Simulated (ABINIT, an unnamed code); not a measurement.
# Excitons of BN (P6_3mc): kernels and approximations, part 2 of 3

Wanted: excitons and ε₂ of BN (P6_3mc), with cost.

ABINIT 10.8.3.22 (patched build) and the unnamed code; PBEsol and many-body steps on it, plane waves. Known limits of the many-body steps: not at the basis limit; coarse k mesh; bindings not settled in the k mesh.

So far. Step 5 (Excitons): The lowest state lies at 8.948 eV, 1.236 eV under the direct gap. Step 6 (Triplet (no exchange term)): The lowest triplet lies at 9.038 eV; without spin-orbit coupling triplets are dark, so no spectrum is read. It stands above the singlet of this mesh, which can only come from a narrower window.

The database entry behind the starting cell has ideal inner coordinates that were not refined, so it need not match the best structure at ambient conditions.

**7. Beyond Tamm-Dancoff**

Level of this step: Bethe-Salpeter equation on PBEsol with a scissors shift, plane waves, norm-conserving pseudopotentials (ABINIT).

File run.abi:

```
acell 3*1.0 Angstrom
rprim 
  2.536000000002 -0.000000000000 0.000000000000
  -1.268000000000 2.196240423999 0.000000000000
  0.000000000000 0.000000000000 4.199000000000
ntypat 2
znucl 5 7
natom 4
typat 1 1 2 2
xred 
  0.666666666667 0.333333333333 0.000000000000
  0.333333333333 0.666666666667 0.500000000000
  0.666666666667 0.333333333333 0.375000000000
  0.333333333333 0.666666666667 0.875000000000
pp_dirpath "pseudos"
pseudos "B.upf, N.upf"
ecut 36
ngkpt 3 3 2
nshiftk 1
shiftk 0 0 0
kptopt 1
chksymbreak 0
istwfk *1
occopt 1
irdwfk 1
optdriver 99
bs_calctype 1
mbpt_sciss 1.738 eV
bs_loband 4
nband 10
bs_exchange_term 1
bs_coulomb_term 11
bs_coupling 1
bs_algorithm 1
bs_freq_mesh 0 14 0.1 eV
zcut 0.15 eV
ecuteps 3.6
ecutwfn 18
inclvkb 2
irdscr 1
indata_prefix "in"
outdata_prefix "out"
tmpdata_prefix "tmp"
```

The run is started by

```sh
$ abinit run.abi > log
```

Numbers of over 12 decimals in the logs are rounded to 6 here.

Log:

```text
.Version 10.8.3.22 of ABINIT. v10.8.2 released Aug 2026.

 Symmetries : space group P6_3 m c (#186); Bravais hP (primitive hexag.)
[... echo of the input left out ...]
== DATASET  1 ==================================================================
-   mpi_nproc: 1, omp_nthreads: -1 (-1 if OMP is not activated)

--- !DatasetInfo
iteration_state: {dtset: 1, }
dimensions: {natom: 4, nkpt: 6, mband: 10, nsppol: 1, nspinor: 1, nspden: 1, mpw: 592, }
cutoff_energies: {ecut:  18.0, pawecutdg:  -1.0, }
electrons: {nelect:   1.60000000E+01, charge:   0.00000000E+00, occopt:   1.00000000E+00, tsmear:   1.00000000E-02, }

 Exciton: Calculation of dielectric properties by solving the Bethe-Salpeter equation
 in frequency domain and reciprocal space on a transitions basis set.
 Based on a program developed by L. Reining, V. Olevano, F. Sottile,
 S. Albrecht, and G. Onida. Incorporated in ABINIT by M. Giantomassi.

.Using double precision arithmetic ; gwpc =  8

[... cell and pseudopotentials left out ...]
--------------------------------------------------------------------------------

 ==== K-mesh for the wavefunctions ====
 Number of points in the irreducible wedge :     6
[... list of points left out ...]
 Together with 12 symmetry operations and time-reversal symmetry
 yields    18 points in the full Brillouin Zone.

 ==== Q-mesh for the screening function ====
 Number of points in the irreducible wedge :     6
[... list of points left out ...]
 Together with 12 symmetry operations and time-reversal symmetry
 yields    18 points in the full Brillouin Zone.

 vcoul_init : cutoff-mode = AUXILIARY_FUNCTION
 q-points for optical limit:   1
     1)      0.000010    0.000020    0.000030
 setmesh: FFT mesh size selected  =    12x   12x   24
[...]
q = (  0.000000  0.000000  1.262888) [r.l.u.]
 q = (  0.762725 -0.381363  0.000000) [r.l.u.]
 q = (  0.000000  0.660540  0.000000) [r.l.u.]
 q = (  0.000000  0.000000  1.262888) [r.l.u.]
 Number of electrons calculated from density =   15.9900; Expected =   16.0000
 average of density, n =  0.101316
 r_s =    1.3307
 omega_plasma =   30.7039 [eV]

. Writing resonant excitonic Hamiltonian on file out_BSR; file size=   0.00 [Gb].
. Writing coupling excitonic Hamiltonian on file out_BSC; file size=   0.00 [Gb].
. Direct diagonalization of the full excitonic Hamiltonian, Matrix size= 360
. Using LAPACK sequential version to solve FHv = ev with H positive definite.
 First excitonic eigenvalue:    9.04 [eV].
 Last  excitonic eigenvalue:   21.80 [eV].

 GW  direct gap      10.18  0.00 [eV]
 EXC direct gap       9.04  0.00 [eV]
 EXC binding energy   1.15  0.00 [eV]

 Excitonic eigenvalues up to the GW energy gap [eV]
181 (  9.04  0.00)
182 (  9.09  0.00)
183 (  9.10  0.00)
[...]
191 (  9.54  0.00)
192 (  9.56  0.00)

 Macroscopic dielectric function:
 omega [eV] <KS_RPA_nlf>  <GW_RPA_nlf>  <BSE>
   0.0000   3.4801   0.0000   3.1416   0.0000   3.4283  -0.0000
   0.1000   3.4803   0.0006   3.1418   0.0004   3.4285   0.0006
   0.2000   3.4809   0.0012   3.1422   0.0008   3.4291   0.0012
[...]
0.8000   3.4934   0.0050   3.1501   0.0032   3.4411   0.0048
   0.9000   3.4969   0.0057   3.1524   0.0036   3.4445   0.0054

 Writing KS-RPA macroscopic dielectric function without local fields to file: out_RPA_NLF_MDF
 Writing GW-RPA macroscopic dielectric function without local fields to file: out_GW_NLF_MDF
 Writing EXC Macroscopic dielectric function to file: out_EXC_MDF

== END DATASET(S) ==============================================================
================================================================================

 -outvars: echo values of variables after computation  --------
           etotal      0.0000000000E+00
            nband          10
             nkpt           6
          spgroup         186
 [... the other variables as echoed above ...]

 Calculation completed.
```

This step gave:

```
direct gap of the transition levels              : 10.18 eV
transitions in the window                        : 180
lowest state                                     : 9.04 eV
binding of the lowest state below the direct gap : 1.144 eV
Coulomb term of one mesh cell                    : 1.051 eV
```

The binding is 1.1 times the screened Coulomb term of one mesh cell (1.05 eV), so it is not shown settled.

The lowest state lies at 9.040 eV, 1.144 eV under the direct gap.

The ε₂ has structure finer than the step of the table below, so its rows give means over 0.25 eV, whole bins alone (the curve runs from 0 to 13.9 eV). Peaks (eV: height): BSE 10.700: 50.8; no electron-hole interaction 12.300: 41.7, 13.200: 22.2; Kohn-Sham, no shift 10.500: 42.1, 11.500: 21.2, 12.400: 10.2.

Mean over the three Cartesian directions of q; broadening 0.15 eV; transition window only. Limits: finite bands, cutoff and mesh; coarse k mesh; exciton not shown settled in the k mesh. The ε₂ by photon energy; means over each step:

| photon energy (eV) | BSE | no electron-hole interaction | Kohn-Sham, no shift |
| --- | --- | --- | --- |
| 0.50 | 0.00300 | 0.00200 | 0.00313 |
| 0.75 | 0.00453 | 0.00300 | 0.00472 |
| 1.00 | 0.00606 | 0.00405 | 0.00634 |
| 1.25 | 0.00767 | 0.00506 | 0.008 |
| 1.50 | 0.00933 | 0.00617 | 0.00970 |
| 1.75 | 0.0110 | 0.00724 | 0.0115 |
| 2.00 | 0.0128 | 0.00838 | 0.0133 |
| 2.25 | 0.0147 | 0.00956 | 0.0153 |
| 2.50 | 0.0166 | 0.0108 | 0.0173 |
| 2.75 | 0.0187 | 0.0121 | 0.0196 |
| 3.00 | 0.0210 | 0.0134 | 0.0219 |
| 3.25 | 0.0234 | 0.0148 | 0.0244 |
| 3.50 | 0.0260 | 0.0164 | 0.0272 |
| 3.75 | 0.0288 | 0.0180 | 0.0302 |
| 4.00 | 0.0319 | 0.0197 | 0.0335 |
| 4.25 | 0.0353 | 0.0216 | 0.0371 |
| 4.50 | 0.0391 | 0.0236 | 0.0411 |
| 4.75 | 0.0432 | 0.0258 | 0.0456 |
| 5.00 | 0.0479 | 0.0281 | 0.0507 |
| 5.25 | 0.0532 | 0.0307 | 0.0564 |
| 5.50 | 0.0593 | 0.0336 | 0.0631 |
| 5.75 | 0.0662 | 0.0367 | 0.0707 |
| 6.00 | 0.0742 | 0.0402 | 0.0796 |
| 6.25 | 0.0835 | 0.0441 | 0.0902 |
| 6.50 | 0.0945 | 0.0485 | 0.103 |
| 6.75 | 0.108 | 0.0535 | 0.119 |
| 7.00 | 0.124 | 0.0592 | 0.138 |
| 7.25 | 0.143 | 0.0658 | 0.164 |
| 7.50 | 0.168 | 0.0734 | 0.201 |
| 7.75 | 0.199 | 0.0823 | 0.258 |
| 8.00 | 0.242 | 0.0929 | 0.376 |
| 8.25 | 0.301 | 0.106 | 0.775 |
| 8.50 | 0.390 | 0.121 | 1.44 |
| 8.75 | 0.546 | 0.141 | 1.40 |
| 9.00 | 0.944 | 0.168 | 0.885 |
| 9.25 | 2.10 | 0.205 | 0.921 |
| 9.50 | 2.76 | 0.264 | 1.31 |
| 9.75 | 2.21 | 0.386 | 2.08 |
| 10.00 | 3.04 | 0.809 | 4.10 |
| 10.25 | 6.93 | 1.47 | 12.7 |
| 10.50 | 25.4 | 1.38 | 34.7 |
| 10.75 | 37.8 | 0.873 | 22.2 |
| 11.00 | 14.1 | 0.935 | 11.7 |
| 11.25 | 12.6 | 1.34 | 16.6 |
| 11.50 | 12.2 | 2.14 | 18.2 |
| 11.75 | 8.15 | 4.26 | 7.03 |
| 12.00 | 7.65 | 13.6 | 3.59 |
| 12.25 | 5.93 | 35.1 | 5.85 |
| 12.50 | 3.44 | 21.3 | 8.04 |
| 12.75 | 1.89 | 11.6 | 2.87 |
| 13.00 | 3.06 | 16.9 | 1.34 |
| 13.25 | 4.85 | 17.8 | 1.31 |
| 13.50 | 2.04 | 6.71 | 0.919 |
| 13.75 | 0.838 | 3.55 | 0.547 |

**8. RPA with local fields (no direct term)**

Changes to run.abi since step 7:

```diff
@@ -29,8 +29,8 @@
 bs_loband 4
-nband 10
+nband 14
 bs_exchange_term 1
-bs_coulomb_term 11
-bs_coupling 1
-bs_algorithm 1
-bs_freq_mesh 0 14 0.1 eV
+bs_coulomb_term 0
+bs_coupling 0
+bs_algorithm 2
+bs_freq_mesh 0 16 0.1 eV
 zcut 0.15 eV
@@ -40,2 +40,4 @@
 irdscr 1
+bs_haydock_niter 300
+bs_haydock_tol -0.02 0
 indata_prefix "in"
```

The run is started by

```sh
$ abinit run.abi > log
```

Log:

```text
.Version 10.8.3.22 of ABINIT. v10.8.2 released Aug 2026.

 Symmetries : space group P6_3 m c (#186); Bravais hP (primitive hexag.)
[... echo of the input left out ...]
== DATASET  1 ==================================================================
-   mpi_nproc: 1, omp_nthreads: -1 (-1 if OMP is not activated)

--- !DatasetInfo
iteration_state: {dtset: 1, }
dimensions: {natom: 4, nkpt: 6, mband: 14, nsppol: 1, nspinor: 1, nspden: 1, mpw: 592, }
cutoff_energies: {ecut:  18.0, pawecutdg:  -1.0, }
[...]
0.1000   5.0283   0.0009   4.5041   0.0006   4.4388   0.0006
   0.2000   5.0292   0.0018   4.5047   0.0012   4.4393   0.0011
[...]
0.8000   5.0477   0.0074   4.5167   0.0048   4.4507   0.0046
   0.9000   5.0530   0.0084   4.5201   0.0054   4.4540   0.0051

== END DATASET(S) ==============================================================
================================================================================

 -outvars: echo values of variables after computation  --------
           etotal      0.0000000000E+00
            nband          14
             nkpt           6
          spgroup         186
 [... the other variables as echoed above ...]

 Calculation completed.
```

This step gave:

| Quantity | Value |
| --- | --- |
| direct gap of the transition levels | 10.18 eV |
| transitions in the window | 540 |

**9. Dielectric constant by perturbation theory**

This step: unnamed code; DFT, PBEsol, linear response to an electric field, plane waves, PAW.

ε∞ sets how strongly the crystal screens. Perturbation theory gives it with local fields and without a sum over empty bands.

File input.yaml:

```yaml
crystal:
  lattice:
    - [2.536, 0.0, 0.0]
    - [-1.268, 2.196240424, 0.0]
    - [0.0, 0.0, 4.199]
  atoms:
    - { symbol: B, position: [0.6666666667, 0.3333333333, 0.0] }
    - { symbol: B, position: [0.3333333333, 0.6666666667, 0.5] }
    - { symbol: "N", position: [0.6666666667, 0.3333333333, 0.375] }
    - { symbol: "N", position: [0.3333333333, 0.6666666667, 0.875] }
kpoints:
  mp_grid: { grid: [9, 9, 6] }
hamiltonian:
  xc: pbesol
scf:
  occupations: { method: fixed }
dielectric: {}
```

The run is started by

```sh
$ dft run input.yaml --threads 1 --pin off --max-ram 1382MiB --backend cpu --events-out ev --progress --plain --runs-dir out
```

Log:

```text
Engine: dft, aarch64-unknown-linux-gnu
Pseudopotentials: kind: paw
Pseudopotential: B, paw, valence charge 3, recommended cutoff 420 eV (normal), B.paw
Pseudopotential: N, paw, valence charge 5, recommended cutoff 420 eV (normal), N.paw
Functional definition: PBEsol
  exchange = pbesol_x
  correlation = pbesol_c
Crystal: 4 atoms, lattice volume = 23.387 Å³
[...]
-0.00000    1.83427    0.00000
[...]
site 2:
[...]
0.00000   -0.00000   -1.93597
    site 3:
        -1.83427    0.00000   -0.00000
         0.00000   -1.83427   -0.00000
        -0.00000    0.00000   -1.93597
  Z* charge neutrality: 2.216e-3 e pre-enforcement
  solved inside a basis spanned on kpoints, on 10×10×6 k-points, its susceptibility summed on 14×14×8: ε∞ is read to err by 1.2e-2, Z* by 7.6e-3 e (field_mesh: kpoints solves on kpoints); Z* is corrected for what the basis lacks
[key lines of the parts left out:]
SCF converged after 6 iterations
Free energy (F): -1067.604329 eV
Fermi energy:    11.449703 eV
```

It took 31 s on 1 thread; peak memory 0.43 GiB.

The field response gives a mean ε∞ of 4.64, which the model screening below takes as its input.

**10. Model screening**

This step: ABINIT 10.8.3.22 (patched build); Bethe-Salpeter equation on PBEsol with a scissors shift, plane waves, norm-conserving pseudopotentials.

Changes to run.abi since step 8:

```diff
@@ -31,3 +31,3 @@
 bs_exchange_term 1
-bs_coulomb_term 0
+bs_coulomb_term 21
 bs_coupling 0
@@ -39,3 +39,4 @@
 inclvkb 2
-irdscr 1
+mdf_epsinf 4.64
+irdden 1
 bs_haydock_niter 300
```

The run is started by

```sh
$ abinit run.abi > log
```

Log:

```text
.Version 10.8.3.22 of ABINIT. v10.8.2 released Aug 2026.

 Symmetries : space group P6_3 m c (#186); Bravais hP (primitive hexag.)
[... echo of the input left out ...]
== DATASET  1 ==================================================================
-   mpi_nproc: 1, omp_nthreads: -1 (-1 if OMP is not activated)

--- !DatasetInfo
iteration_state: {dtset: 1, }
dimensions: {natom: 4, nkpt: 6, mband: 14, nsppol: 1, nspinor: 1, nspden: 1, mpw: 592, }
cutoff_energies: {ecut:  18.0, pawecutdg:  -1.0, }
[...]
0.1000   5.0283   0.0009   4.5041   0.0006   5.2197   0.0010
   0.2000   5.0292   0.0018   4.5047   0.0012   5.2208   0.0021
[...]
0.8000   5.0477   0.0074   4.5167   0.0048   5.2417   0.0084
   0.9000   5.0530   0.0084   4.5201   0.0054   5.2477   0.0095

== END DATASET(S) ==============================================================
================================================================================

 -outvars: echo values of variables after computation  --------
           etotal      0.0000000000E+00
            nband          14
             nkpt           6
          spgroup         186
 [... the other variables as echoed above ...]

 Calculation completed.
```

This step gave:

* direct gap of the transition levels: 10.18 eV
* transitions in the window: 540
* Coulomb term of one mesh cell: 1.176 eV

The ε₂ has structure finer than the step of the table below, so its rows give means over 0.5 eV, whole bins alone (the curve runs from 0 to 15.9 eV). Peaks (eV: height): BSE 10.50: 69.7, 11.30: 21.0; no electron-hole interaction 12.30: 42.9, 13.00: 26.1, 14.10: 13.6; Kohn-Sham, no shift 10.50: 43.0, 11.20: 25.8, 12.40: 14.0, 14.20: 13.2.

Mean over the three Cartesian directions of q; broadening 0.15 eV; transition window only. Limits: finite bands, cutoff and mesh; coarse k mesh; exciton not shown settled in the k mesh. ε₂ against photon energy; means over each step:

| photon energy (eV) | BSE | no electron-hole interaction | Kohn-Sham, no shift |
| --- | --- | --- | --- |
| 0.5 | 0.00525 | 0.00299 | 0.00462 |
| 1.0 | 0.0106 | 0.00603 | 0.00935 |
| 1.5 | 0.0163 | 0.00919 | 0.0143 |
| 2.0 | 0.0224 | 0.0125 | 0.0197 |
| 2.5 | 0.0292 | 0.0161 | 0.0256 |
| 3.0 | 0.0369 | 0.0200 | 0.0322 |
| 3.5 | 0.0458 | 0.0244 | 0.0399 |
| 4.0 | 0.0565 | 0.0293 | 0.0490 |
| 4.5 | 0.0695 | 0.0349 | 0.0600 |
| 5.0 | 0.0859 | 0.0415 | 0.0738 |
| 5.5 | 0.107 | 0.0494 | 0.0916 |
| 6.0 | 0.136 | 0.0590 | 0.116 |
| 6.5 | 0.175 | 0.0710 | 0.150 |
| 7.0 | 0.235 | 0.0864 | 0.203 |
| 7.5 | 0.330 | 0.107 | 0.300 |
| 8.0 | 0.507 | 0.135 | 0.602 |
| 8.5 | 0.945 | 0.177 | 2.36 |
| 9.0 | 3.54 | 0.248 | 3.14 |
| 9.5 | 8.46 | 0.404 | 1.78 |
| 10.0 | 11.8 | 1.25 | 5.19 |
| 10.5 | 45.8 | 3.63 | 29.4 |
| 11.0 | 14.7 | 1.82 | 20.0 |
| 11.5 | 14.1 | 2.64 | 20.0 |
| 12.0 | 9.23 | 17.0 | 9.26 |
| 12.5 | 5.20 | 25.9 | 9.83 |
| 13.0 | 7.30 | 22.9 | 4.65 |
| 13.5 | 2.85 | 12.1 | 6.59 |
| 14.0 | 3.97 | 11.0 | 8.18 |
| 14.5 | 4.26 | 5.24 | 7.05 |
| 15.0 | 3.13 | 5.89 | 6.50 |
| 15.5 | 2.92 | 6.83 | 1.66 |

**11. Empty states on the mesh, 6×6×4 mesh, 24 bands**

This step: DFT, PBEsol, plane waves, norm-conserving pseudopotentials.

File run.abi:

```
acell 3*1.0 Angstrom
rprim 
  2.536000000002 -0.000000000000 0.000000000000
  -1.268000000000 2.196240423999 0.000000000000
  0.000000000000 0.000000000000 4.199000000000
ntypat 2
znucl 5 7
natom 4
typat 1 1 2 2
xred 
  0.666666666667 0.333333333333 0.000000000000
  0.333333333333 0.666666666667 0.500000000000
  0.666666666667 0.333333333333 0.375000000000
  0.333333333333 0.666666666667 0.875000000000
pp_dirpath "pseudos"
pseudos "B.upf, N.upf"
ecut 36
ngkpt 6 6 4
nshiftk 1
shiftk 0.11 0.21 0.31
kptopt 3
chksymbreak 0
iscf -2
irdden 1
istwfk *1
nband 24
nbdbuf 4
tolwfr 1e-09
nstep 60
prtvol 0
indata_prefix "in"
outdata_prefix "out"
tmpdata_prefix "tmp"
```

The run is started by

```sh
$ abinit run.abi > log
```

Log:

```text
.Version 10.8.3.22 of ABINIT. v10.8.2 released Aug 2026.

 Symmetries : space group P6_3 m c (#186); Bravais hP (primitive hexag.)
[... echo of the input left out ...]
== DATASET  1 ==================================================================
-   mpi_nproc: 1, omp_nthreads: -1 (-1 if OMP is not activated)

--- !DatasetInfo
iteration_state: {dtset: 1, }
dimensions: {natom: 4, nkpt: 144, mband: 24, nsppol: 1, nspinor: 1, nspden: 1, mpw: 1651, }
cutoff_energies: {ecut:  36.0, pawecutdg:  -1.0, }
[...]
-0.43812   -0.28890   -0.08519    0.22692    0.23174    0.29400    0.30544    0.30974
   0.62048    0.62874    0.63801    0.67512    0.72204    0.75166    0.75701    0.90169
   1.06176    1.10882    1.16018    1.18360    1.26659    1.30372    1.31932    1.36099
 prteigrs : prtvol=0 or 1, do not print more k-points.

== END DATASET(S) ==============================================================
================================================================================

 -outvars: echo values of variables after computation  --------
            nband          24
             nkpt         144
          spgroup         186
 [... the other variables as echoed above ...]

 Calculation completed.
```

This step gave:

```
gap                                                           : 5.434 eV
k of the valence top                                          : 0.0183, 0.035, 0.0775
k of the conduction bottom                                    : -0.315, -0.2983, 0.0775
least direct gap                                              : 8.387 eV
k points computed                                             : 144
lowest point of the top converged band, above the valence top : 21.91 eV
```

On this mesh the gap is 5.434 eV.

**12. Denser, shifted k mesh (6×6×4)**

This step: Bethe-Salpeter equation on PBEsol with a scissors shift, plane waves, norm-conserving pseudopotentials.

Changes to run.abi since step 11:

```diff
@@ -22,10 +22,23 @@
 chksymbreak 0
-iscf -2
+istwfk *1
+occopt 1
+irdwfk 1
+optdriver 99
+bs_calctype 1
+mbpt_sciss 1.738 eV
+bs_loband 4
+nband 12
+bs_exchange_term 1
+bs_coulomb_term 21
+bs_coupling 0
+bs_algorithm 2
+bs_freq_mesh 0 16 0.1 eV
+zcut 0.15 eV
+ecuteps 3
+ecutwfn 18
+inclvkb 2
+mdf_epsinf 4.64
 irdden 1
-istwfk *1
-nband 24
-nbdbuf 4
-tolwfr 1e-09
-nstep 60
-prtvol 0
+bs_haydock_niter 300
+bs_haydock_tol -0.02 0
 indata_prefix "in"
```

The run is started by

```sh
$ abinit run.abi > log
```

Log:

```text
.Version 10.8.3.22 of ABINIT. v10.8.2 released Aug 2026.

 Symmetries : space group P6_3 m c (#186); Bravais hP (primitive hexag.)
[... echo of the input left out ...]
== DATASET  1 ==================================================================
-   mpi_nproc: 1, omp_nthreads: -1 (-1 if OMP is not activated)

--- !DatasetInfo
iteration_state: {dtset: 1, }
dimensions: {natom: 4, nkpt: 144, mband: 12, nsppol: 1, nspinor: 1, nspden: 1, mpw: 589, }
cutoff_energies: {ecut:  18.0, pawecutdg:  -1.0, }
[...]
0.1000   3.9266   0.0006   3.5508   0.0004   3.9707   0.0007
   0.2000   3.9273   0.0013   3.5512   0.0008   3.9714   0.0013
[...]
0.8000   3.9403   0.0052   3.5597   0.0034   3.9848   0.0054
   0.9000   3.9440   0.0059   3.5621   0.0038   3.9887   0.0061

== END DATASET(S) ==============================================================
================================================================================

 -outvars: echo values of variables after computation  --------
           etotal      0.0000000000E+00
            nband          12
             nkpt         144
          spgroup         186
 [... the other variables as echoed above ...]

 Calculation completed.
```

Numbers from this step:

- direct gap of the transition levels: 10.12 eV
- transitions in the window: 2880
- Coulomb term of one mesh cell: 0.5881 eV

Mean over the three Cartesian directions of q; broadening 0.15 eV; transition window only. Limits: finite bands, cutoff and mesh; coarse k mesh; exciton not shown settled in the k mesh. The ε₂ by photon energy; read off at these points:

| photon energy (eV) | BSE | no electron-hole interaction | Kohn-Sham, no shift |
| --- | --- | --- | --- |
| 0.00 | 0 | 0 | 0 |
| 0.50 | 0.00333 | 0.00213 | 0.00327 |
| 1.00 | 0.00677 | 0.00427 | 0.00657 |
| 1.50 | 0.0104 | 0.00653 | 0.0101 |
| 2.00 | 0.0143 | 0.0089 | 0.0139 |
| 2.50 | 0.0185 | 0.0114 | 0.018 |
| 3.00 | 0.0233 | 0.0142 | 0.0227 |
| 3.50 | 0.0288 | 0.0172 | 0.028 |
| 4.00 | 0.0352 | 0.0206 | 0.0343 |
| 4.50 | 0.0429 | 0.0246 | 0.0418 |
| 5.00 | 0.0523 | 0.0292 | 0.0512 |
| 5.50 | 0.0643 | 0.0347 | 0.0632 |
| 6.00 | 0.0799 | 0.0413 | 0.0791 |
| 6.50 | 0.101 | 0.0495 | 0.101 |
| 7.00 | 0.131 | 0.0599 | 0.133 |
| 7.50 | 0.175 | 0.0735 | 0.186 |
| 8.00 | 0.247 | 0.092 | 0.290 |
| 8.50 | 0.38 | 0.118 | 0.711 |
| 9.00 | 0.701 | 0.159 | 1.91 |
| 9.50 | 2.41 | 0.231 | 3.35 |
| 10.00 | 6.87 | 0.414 | 7.59 |
| 10.50 | 14.2 | 1.40 | 12.2 |
| 10.80 | 19.9 | 2.07 | 15.6 |
| 11.00 | 17.9 | 2.37 | 14.7 |
| 11.20 | 20.2 | 3.13 | 12.5 |
| 11.50 | 17.9 | 5.67 | 9.99 |
| 12.00 | 8.79 | 9.87 | 8.80 |
| 12.50 | 6.07 | 15.5 | 6.63 |
| 13.00 | 4.90 | 11.6 | 6.83 |
| 13.50 | 4.14 | 10.1 | 7.82 |
| 14.00 | 4.45 | 7.70 | 6.68 |
| 14.50 | 4.57 | 6.45 | 5.67 |
| 15.00 | 3.22 | 7.35 | 3.52 |
| 15.50 | 2.49 | 7.72 | 2.93 |

[end of part 2 of 3]

[Paths, hosts, dates, memory and timing lines, banners, echoed tables and standing remarks are left out of the program output.]

[Logs are printed without paths, hosts, clocks, repeated set-up lines and the standing remarks that a program may print on its own settings, such as how far it seeks lower states.]

[Runs of the session that timed out or met a known fault of the program may be left out.]

[Hosts, paths, dates, database ids (printed as entryN), source tags and the programs' standing remarks are cut or masked in the printed files.]

[G0W0 gaps are taken among the corrected bands and points alone; a level outside them can change the order at an edge.]

[Where the unnamed code stands beside ABINIT at settings called matched, ABINIT's density can come from a denser mesh and the files from another edition; pairs whose starting gaps differed by over 0.03 eV were left out, so agreement reads better than it is.]
